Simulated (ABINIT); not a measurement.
# Rhodium (Fm-3m): electron-phonon coupling

Wanted: the coupling constant λ of Rhodium (Fm-3m) at ambient pressure.

Program: ABINIT 10.8.3. Level of theory: DFT LDA, scalar-relativistic, plane waves, PseudoDojo norm-conserving pseudopotentials. Results are calculated unless marked as measured.

Report form: the programs' logs are mostly left out.

The database entry behind the starting cell differs from later determinations by our own check (an axis about 0.2 % short against later determinations), so it need not match the best structure at ambient conditions.

**1. The structure**

Symmetry: Fm-3m, No. 225, cubic system. Conventional cell: a = 3.796 Å, b = 3.796 Å, c = 3.796 Å, α = 90.00°, β = 90.00°, γ = 90.00°. Rh has 12 Rh at 2.68 Å nearest.

**2. A first look**

A first run with smearing and empty bands tells whether the crystal has a gap, which decides between fixed occupations and smearing later on.

File probe.abi:

```
# ground state
tolvrs 1.0d-08
prtden 1
prtwf 1

# basis, mesh and filling
ecut 40.0
ngkpt 8 8 8
nshiftk 1
shiftk 0.0 0.0 0.0
istwfk *1
occopt 7
tsmear 0.005
nband 15
nstep 100
diemac 9.0
prtebands 0
prtgsr 0

# cell and atoms
acell 5.071959174 5.071959174 5.071959174
rprim 
    0.0 0.7071067812 0.7071067812
    0.7071067812 0.0 0.7071067812
    0.7071067812 0.7071067812 0.0
ntypat 1
znucl 45
natom 1
typat 1
xred 
    0.0 0.0 0.0
pp_dirpath "./pseudo"
pseudos "Rh.upf"
```

The run is started by

```
> OMP_NUM_THREADS=1 mpirun -n 8 abinit probe.abi > probe.log
```

It took 3 s on 8 MPI ranks of Arm Neoverse V2, shared host; 23 s of CPU time.

Read from the output:

```
volume per atom   : 13.67 Å³
pressure          : -9.529 GPa
gap on the k-mesh : 0 eV
```

No gap opens on this mesh, so smearing is kept; the printed pressure holds the stress of the finite basis too.

**3. Relaxing the cell and atoms**

The harmonic expansion needs vanishing forces, and a free crystal bears no stress, so cell and atoms are brought to rest. Stress is more sensitive to the basis than forces are: the last 3 Ha under the cutoff are smoothed with ecutsm, and the cutoff is raised above that of the later runs.

File relax.abi:

```
# relaxation
ionmov 2
optcell 2
dilatmx 1.08
ntime 40
tolmxf 1.0d-05
tolvrs 1.0d-14
prtwf 0
prtden 0
chksymtnons 0

# basis, mesh and filling
ecut 49.0
ecutsm 3.0
ngkpt 12 12 12
nshiftk 1
shiftk 0.0 0.0 0.0
istwfk *1
occopt 7
tsmear 0.01
nband 15
nstep 100
diemac 1000000.0
prtebands 0
prtgsr 0

# cell and atoms
acell 5.071959174 5.071959174 5.071959174
rprim 
    0.0 0.7071067812 0.7071067812
    0.7071067812 0.0 0.7071067812
    0.7071067812 0.7071067812 0.0
ntypat 1
znucl 45
natom 1
typat 1
xred 
    0.0 0.0 0.0
pp_dirpath "./pseudo"
pseudos "Rh.upf"
```

The run is started by

```
> OMP_NUM_THREADS=1 mpirun -n 8 abinit relax.abi > relax.log
```

Run time: 24 s. Hardware: 8 MPI ranks; 3.2 min of CPU time.

Step by step:

```
step  energy less that of the first step (eV)  largest force (eV/Å)  volume (Å³)
   1                                   0.0000                0.0000        13.67
   2                                  -0.0119                0.0000        13.30
   3                                  -0.0120                0.0000        13.25
   4                                  -0.0120                0.0000        13.26
```

```
conventional cell, symmetrised  before  after  change
                         a (Å)   3.796  3.757  -1.0 %
                         b (Å)   3.796  3.757  -1.0 %
                         c (Å)   3.796  3.757  -1.0 %
              volume (Å³/atom)   13.67  13.26  -3.0 %
```

Final coordinates:

```xyz
1
Lattice="0.0000 1.8785 1.8785 1.8785 0.0000 1.8785 1.8785 1.8785 0.0000" Properties=species:S:1:pos:R:3 pbc="T T T"
Rh    0.0000    0.0000    0.0000
```

Numbers from this step:

```
volume per atom : 13.26 Å³
pressure        : -3.00e-4 GPa
```

The volume changes by -3.0 % in this run and stands -3.0 % from the first cell.

**4. Ground state**

The response is built on these wavefunctions, so the potential is converged far more tightly than an energy would need. Smearing stays on, as the first look found no gap above 0.3 eV.

File gs.abi:

```
# ground state
tolvrs 1.0d-16
prtden 1
prtwf 1

# basis, mesh and filling
ecut 40.0
ngkpt 12 12 12
nshiftk 1
shiftk 0.0 0.0 0.0
istwfk *1
occopt 7
tsmear 0.01
nband 15
nstep 100
diemac 1000000.0
prtebands 0
prtgsr 0

# cell and atoms
acell 5.020191108 5.020191108 5.020191108
rprim 
    0.0 0.7071067812 0.7071067812
    0.7071067812 0.0 0.7071067812
    0.7071067812 0.7071067812 0.0
ntypat 1
znucl 45
natom 1
typat 1
xred 
    0.0 0.0 0.0
pp_dirpath "./pseudo"
pseudos "Rh.upf"
```

The run is started by

```
> OMP_NUM_THREADS=1 mpirun -n 8 abinit gs.abi > gs.log
```

Run time: 5.8 s. Hardware: 8 MPI ranks.

This step gave:

| Property | Result |
| --- | --- |
| pressure | -1.293 GPa |

The cell stands at -1.3 GPa: the relaxation ran with a smoothed and higher cutoff, and the difference is a stress of the finite basis.

**5. Linear response at Γ**

At q = 0 one unit cell holds all displacements. The response is solved for single atoms along the cell's directions, and symmetry skips those that follow from others. The crystal is treated as a metal, which screens a static field, so no field response is asked.

File dfpt_gamma.abi:

```

# common to the responses
getwfk_filepath "gso_WFK"
kptopt 2
nqpt 1
qpt 0.0 0.0 0.0
asr 0
chneut 0

# displacements
rfphon 1
rfatpol 1 1
rfdir 1 1 1
tolvrs 1.0d-10
prtwf 0
prtpot 1

# basis, mesh and filling
ecut 40.0
ngkpt 12 12 12
nshiftk 1
shiftk 0.0 0.0 0.0
istwfk *1
occopt 7
tsmear 0.01
nband 15
nstep 100
diemac 1000000.0
prtebands 0
prtgsr 0

# cell and atoms
acell 5.020191108 5.020191108 5.020191108
rprim 
    0.0 0.7071067812 0.7071067812
    0.7071067812 0.0 0.7071067812
    0.7071067812 0.7071067812 0.0
ntypat 1
znucl 45
natom 1
typat 1
xred 
    0.0 0.0 0.0
pp_dirpath "./pseudo"
pseudos "Rh.upf"
```

The run is started by

```
> OMP_NUM_THREADS=1 mpirun -n 8 abinit dfpt_gamma.abi > dfpt_gamma.log
```

Wall time 16 s (8 MPI ranks); 2.1 min of CPU time.

With one atom there are acoustic modes alone, which should vanish; they come out at 4.60 cm⁻¹ in size, the error that the sum rule removes later.

**6. Phonons on a q mesh**

Linear response treats each wavevector of the 4×4×4 mesh in the unit cell; the first-order potentials are kept for the electron-phonon matrix elements.

File dfpt_q.abi:

```
ndtset 7

# wavevectors
qpt1 0.25 0.0 0.0
qpt2 0.5 0.0 0.0
qpt3 0.25 0.25 0.0
qpt4 0.5 0.25 0.0
qpt5 -0.25 0.25 0.0
qpt6 0.5 0.5 0.0
qpt7 -0.25 0.5 0.25

# displacements
getwfk_filepath "gso_WFK"
getwfq_filepath "gso_WFK"
kptopt 3
nqpt 1
rfphon 1
rfatpol 1 1
rfdir 1 1 1
tolvrs 1.0d-10
prtwf 0
prtpot 1

# basis, mesh and filling
ecut 40.0
ngkpt 12 12 12
nshiftk 1
shiftk 0.0 0.0 0.0
istwfk *1
occopt 7
tsmear 0.01
nband 15
nstep 100
diemac 1000000.0
prtebands 0
prtgsr 0

# cell and atoms
acell 5.020191108 5.020191108 5.020191108
rprim 
    0.0 0.7071067812 0.7071067812
    0.7071067812 0.0 0.7071067812
    0.7071067812 0.7071067812 0.0
ntypat 1
znucl 45
natom 1
typat 1
xred 
    0.0 0.0 0.0
pp_dirpath "./pseudo"
pseudos "Rh.upf"
```

The run is started by

```
> OMP_NUM_THREADS=1 mpirun -n 8 abinit dfpt_q.abi > dfpt_q.log
```

Wall time 22 min (8 MPI ranks).

Read from the output:

```yaml
lowest_mode_on_the_q_mesh_acoustic_ones_at_the_zone_centre_apart: 105.1 cm⁻¹
```

Frequencies (cm⁻¹) before the sum rule at the irreducible wavevectors but Γ, which is solved apart; negative means imaginary. Frequencies by wavevector:

```
 q (fractions)  star  mode 1  mode 2  mode 3
      0.25 0 0     8   105.1   105.1   210.2
       0.5 0 0     4   147.4   147.4   257.2
   0.25 0.25 0     6   143.1   143.1   219.5
    0.5 0.25 0    24   172.5   189.6     240
  -0.25 0.25 0    12   148.6   180.9   237.9
     0.5 0.5 0     3   195.3   195.3   248.1
-0.25 0.5 0.25     6   196.4   215.6   215.6
```

**7. Dispersion**

anaddb transforms the dynamical matrices to force constants and back along the path; points of the mesh come back as solved, but for the sum rule and, in polar crystals, the LO-TO term at Γ; the rest is interpolation.

File anaddb.abi:

```
ddb_filepath "all_DDB"
output_file "anaddb.abo"
outdata_prefix "anaddb"
ifcflag 1
ngqpt 4 4 4
nqshft 1
q1shft 0.0 0.0 0.0
asr 1
chneut 0
dipdip 0
dipquad 0
quadquad 0
enunit 0
eivec 0
nph1l 62
qph1l 
    0.0 0.0 0.0 1.0
    0.05 0.0 0.05 1.0
    0.1 0.0 0.1 1.0
    0.15 0.0 0.15 1.0
    0.2 0.0 0.2 1.0
    0.25 0.0 0.25 1.0
    0.3 0.0 0.3 1.0
    0.35 0.0 0.35 1.0
    0.4 0.0 0.4 1.0
    0.45 0.0 0.45 1.0
    0.5 0.0 0.5 1.0
    0.5125 0.025 0.5125 1.0
    0.525 0.05 0.525 1.0
    0.5375 0.075 0.5375 1.0
    0.55 0.1 0.55 1.0
    0.5625 0.125 0.5625 1.0
    0.575 0.15 0.575 1.0
    0.5875 0.175 0.5875 1.0
    0.6 0.2 0.6 1.0
    0.6125 0.225 0.6125 1.0
    0.625 0.25 0.625 1.0
    0.375 0.375 0.75 1.0
    0.3375 0.3375 0.675 1.0
    0.3 0.3 0.6 1.0
    0.2625 0.2625 0.525 1.0
    0.225 0.225 0.45 1.0
    0.1875 0.1875 0.375 1.0
    0.15 0.15 0.3 1.0
    0.1125 0.1125 0.225 1.0
    0.075 0.075 0.15 1.0
    0.0375 0.0375 0.075 1.0
    0.0 0.0 0.0 1.0
    0.05 0.05 0.05 1.0
    0.1 0.1 0.1 1.0
    0.15 0.15 0.15 1.0
    0.2 0.2 0.2 1.0
    0.25 0.25 0.25 1.0
    0.3 0.3 0.3 1.0
    0.35 0.35 0.35 1.0
    0.4 0.4 0.4 1.0
    0.45 0.45 0.45 1.0
    0.5 0.5 0.5 1.0
    0.5 0.475 0.525 1.0
    0.5 0.45 0.55 1.0
    0.5 0.425 0.575 1.0
    0.5 0.4 0.6 1.0
    0.5 0.375 0.625 1.0
    0.5 0.35 0.65 1.0
    0.5 0.325 0.675 1.0
    0.5 0.3 0.7 1.0
    0.5 0.275 0.725 1.0
    0.5 0.25 0.75 1.0
    0.5 0.225 0.725 1.0
    0.5 0.2 0.7 1.0
    0.5 0.175 0.675 1.0
    0.5 0.15 0.65 1.0
    0.5 0.125 0.625 1.0
    0.5 0.1 0.6 1.0
    0.5 0.075 0.575 1.0
    0.5 0.05 0.55 1.0
    0.5 0.025 0.525 1.0
    0.5 0.0 0.5 1.0
```

File mrgddb.in:

```
all_DDB
merged
8
dfpt_gammao_DDB
dfpt_qo_DS1_DDB
dfpt_qo_DS2_DDB
dfpt_qo_DS3_DDB
dfpt_qo_DS4_DDB
dfpt_qo_DS5_DDB
dfpt_qo_DS6_DDB
dfpt_qo_DS7_DDB
```

The run is started by

```
> mrgddb < mrgddb.in > mrgddb.log
> OMP_NUM_THREADS=1 anaddb anaddb.abi > anaddb.log
```

Wall time 0.59 s (1 thread).

This step gave:

```yaml
lowest_frequency_on_the_path: 0 cm⁻¹
```

Anaddb. The phonon branches at the labelled points (cm⁻¹):

```
    point  branch 1  branch 2  branch 3
        Γ         0         0         0
  halfway       143       143       219
        X       195       195       248
  halfway       192       200       242
        U       183       214       227
jump to K       183       214       227
  halfway       121       148       225
        Γ         0         0         0
  halfway       105       105       210
        L       147       147       257
  halfway       168       188       240
        W       196       216       216
  halfway       196       199       237
        X       195       195       248
```

All branches are real along the path.

**8. Density of states**

Sums over the zone need many more wavevectors than were solved, so the interpolation is sampled on a dense mesh.

File anaddb.abi:

```
ddb_filepath "all_DDB"
output_file "anaddb.abo"
outdata_prefix "anaddb"
ifcflag 1
ngqpt 4 4 4
nqshft 1
q1shft 0.0 0.0 0.0
asr 1
chneut 0
dipdip 0
dipquad 0
quadquad 0
prtdos 2
ng2qpt 21 21 21
dosdeltae 4.5563e-06
ntemper 11
temperinc 100.0
tempermin 0.0
```

The run is started by

```
> OMP_NUM_THREADS=1 anaddb anaddb.abi > anaddb.log
```

Run time: 0.76 s. Hardware: 1 thread.

Read from the output:

```
share of modes beyond 3i cm⁻¹ on the dense interpolated mesh : 0
zero-point energy per atom                                   : 34.56 meV
heat capacity at 300 K                                       : 23.29 J/(mol atoms K)
vibrational entropy at 300 K                                 : 29.50 J/(mol atoms K)
```

The phonon density of states has structure finer than the step of the table below, so its rows give means over 10 cm⁻¹, whole bins alone (the curve runs from -30 to 286 cm⁻¹). Peaks (cm⁻¹: height): 192.0: 0.0310, 240.0: 0.0548.

Tetrahedra. The phonon density of states by wavenumber; means over each step:

```
wavenumber (cm⁻¹)  phonon density of states (1/cm⁻¹/cell)
                0                                       0
               10                                  1.3e-5
               20                                  5.5e-5
               30                                  2.2e-4
               40                                  4.0e-4
               50                                  7.2e-4
               60                                 0.00105
               70                                 0.00154
               80                                 0.00210
               90                                 0.00286
              100                                 0.00380
              110                                 0.00503
              120                                 0.00675
              130                                 0.00918
              140                                  0.0133
              150                                  0.0212
              160                                  0.0243
              170                                  0.0263
              180                                  0.0284
              190                                  0.0297
              200                                  0.0199
              210                                  0.0135
              220                                 0.00705
              230                                  0.0227
              240                                  0.0451
              250                                  0.0142
              260                                  8.3e-4
              270                                       0
```

Harmonic thermodynamic functions per atom, summed over the density of states scaled to three modes an atom; melting is ignored. Thermodynamic functions:

```
T (K)  F_vib (meV/atom)  S (J/mol-atom/K)  C_V (J/mol-atom/K)
    0             34.56                 0                   0
   50              34.4             1.381                4.34
  100             32.16             7.695               14.26
  200             17.27             20.39               21.42
  300             -8.83              29.5               23.29
  400            -43.09             36.31               23.99
  500            -83.61              41.7               24.33
  600            -129.2             46.15               24.51
  700            -179.1             49.94               24.63
  800            -232.6             53.24                24.7
  900            -289.3             56.15               24.75
 1000            -348.8             58.76               24.79
```

At 300 K the heat capacity has reached 93 % of the Dulong-Petit value.

**9. Levels on a dense mesh**

The coupling is a sum over pairs of states at the Fermi level and needs a much denser mesh than the density does.

File nscf.abi:

```
# bands on a dense mesh
iscf -2
getden_filepath "gso_DEN"
tolwfr 1.0d-16
nbdbuf 2
prtwf 1

# basis, mesh and filling
ecut 40.0
ngkpt 24 24 24
nshiftk 1
shiftk 0.0 0.0 0.0
istwfk *1
occopt 7
tsmear 0.01
nband 15
nstep 100
diemac 1000000.0
prtebands 0
prtgsr 0

# cell and atoms
acell 5.020191108 5.020191108 5.020191108
rprim 
    0.0 0.7071067812 0.7071067812
    0.7071067812 0.0 0.7071067812
    0.7071067812 0.7071067812 0.0
ntypat 1
znucl 45
natom 1
typat 1
xred 
    0.0 0.0 0.0
pp_dirpath "./pseudo"
pseudos "Rh.upf"
```

The run is started by

```
> OMP_NUM_THREADS=1 mpirun -n 8 abinit nscf.abi > nscf.log
```

The job ended after 18 s (8 MPI ranks; 2.4 min of CPU time).

**10. Electron-phonon sums**

The double-delta sum over the Fermi surface is done by tetrahedra, which need no width.

File eph.abi:

```
# electron-phonon driver
optdriver 7
eph_task 1
getwfk_filepath "nscfo_WFK"
getddb_filepath "all_DDB"
getdvdb_filepath "all_DVDB"
ddb_ngqpt 4 4 4
eph_intmeth 2
eph_fsewin 0.15
symdynmat 0
dipdip 0
dipquad 0
quadquad 0
ph_ngqpt 12 12 12
ph_nqshift 1
ph_qshift 0.0 0.0 0.0
ph_intmeth 1
ph_smear 3.0 meV
ph_ndivsm 8
ph_nqpath 3
ph_qpath 
    0.0 0.0 0.0
    0.5 0.0 0.5
    0.625 0.25 0.625
prtphdos 0

# basis, mesh and filling
ecut 40.0
ngkpt 24 24 24
nshiftk 1
shiftk 0.0 0.0 0.0
istwfk *1
occopt 7
tsmear 0.01
nband 15
nstep 100
diemac 1000000.0
prtebands 0
prtgsr 0

# cell and atoms
acell 5.020191108 5.020191108 5.020191108
rprim 
    0.0 0.7071067812 0.7071067812
    0.7071067812 0.0 0.7071067812
    0.7071067812 0.7071067812 0.0
ntypat 1
znucl 45
natom 1
typat 1
xred 
    0.0 0.0 0.0
pp_dirpath "./pseudo"
pseudos "Rh.upf"
```

The run is started by

```
> mrgdv merge all_DVDB dfpt_gammao_POT1 dfpt_qo_DS1_POT1 dfpt_qo_DS1_POT2 dfpt_qo_DS2_POT1 dfpt_qo_DS2_POT2 dfpt_qo_DS3_POT1 dfpt_qo_DS4_POT1 dfpt_qo_DS4_POT2 dfpt_qo_DS4_POT3 dfpt_qo_DS5_POT1 dfpt_qo_DS5_POT3 dfpt_qo_DS6_POT1 dfpt_qo_DS7_POT1 dfpt_qo_DS7_POT2
> OMP_NUM_THREADS=1 mpirun -n 8 abinit eph.abi > eph.log
```

Wall time 66 s (8 MPI ranks).

This step gave:

- electron-phonon coupling constant: 0.5201
- density of states at the Fermi level: 1.209 states/eV/cell
- logarithmic mean frequency weighted by the coupling: 253.7 K

Couplings of single modes at the solved wavevectors; frequencies and widths converted from Hartree. Mode couplings:

```
 q (fractions)  mode  frequency (cm⁻¹)  lambda  linewidth (GHz)
      0.25 0 0     1               105  0.2352            36.58
      0.25 0 0     2               105  0.2351            36.56
      0.25 0 0     3             210.1  0.1201            74.86
       0.5 0 0     1             147.3  0.1425            43.65
       0.5 0 0     2             147.3  0.1425            43.66
       0.5 0 0     3             257.2  0.0617            57.63
   0.25 0.25 0     1               143  0.1381            39.88
   0.25 0.25 0     2               143  0.1411            40.74
   0.25 0.25 0     3             219.4  0.0469            31.89
    0.5 0.25 0     1             172.4  0.1373            57.64
    0.5 0.25 0     2             189.5  0.2611            132.4
    0.5 0.25 0     3               240  0.1075            87.39
  -0.25 0.25 0     1             148.5  0.2867            89.26
  -0.25 0.25 0     2             180.8  0.2702            124.7
  -0.25 0.25 0     3             237.8  0.1609            128.5
     0.5 0.5 0     1             195.2  0.0987             53.1
     0.5 0.5 0     2             195.2  0.0987             53.1
     0.5 0.5 0     3               248  0.4422              384
-0.25 0.5 0.25     1             196.4  0.1522            82.88
-0.25 0.5 0.25     2             215.5  0.1364            89.42
-0.25 0.5 0.25     3             215.5  0.1352            88.65
```

ω_log is not in the output file: it is worked out here from the mode couplings with the weights of the stars. The run also writes an interpolated α²F; it is smeared by 3 meV, which distorts soft spectra, and is not used here.

λ sums to 0.52 on the q mesh, where the acoustic modes at Γ count as zero; the strongest single coupling, 0.44, is that of mode 3 at q = (0.5 0.5 0) (the Gaussian sums give totals of 0.43 and 0.44), a spike that the Gaussian sums don't show.

**11. Electron-phonon sums**

The same sum with Gaussians of 0.14 eV shows how far λ hangs on the way of summing.

eph.abi: that of step 10 with these lines changed.

```diff
@@ -7,3 +7,4 @@
 ddb_ngqpt 4 4 4
-eph_intmeth 2
+eph_intmeth 1
+eph_fsmear 0.005
 eph_fsewin 0.15
```

The run is started by

```
> OMP_NUM_THREADS=1 mpirun -n 8 abinit eph.abi > eph.log
```

It took 1.8 min on 8 MPI ranks; 15 min of CPU time.

This step gave:

* electron-phonon coupling constant: 0.4282
* logarithmic mean frequency weighted by the coupling: 254.3 K

(Continued in part 2 of 2.)

[Host names and launcher messages were left out of these logs when they were recorded.]

[Logs are printed without paths, hosts, clocks, repeated set-up lines and the standing remarks that a program may print on its own settings, such as how far it seeks lower states.]

[Hosts, paths, dates, database ids (printed as entryN), source tags and the programs' standing remarks are cut or masked in the printed files.]
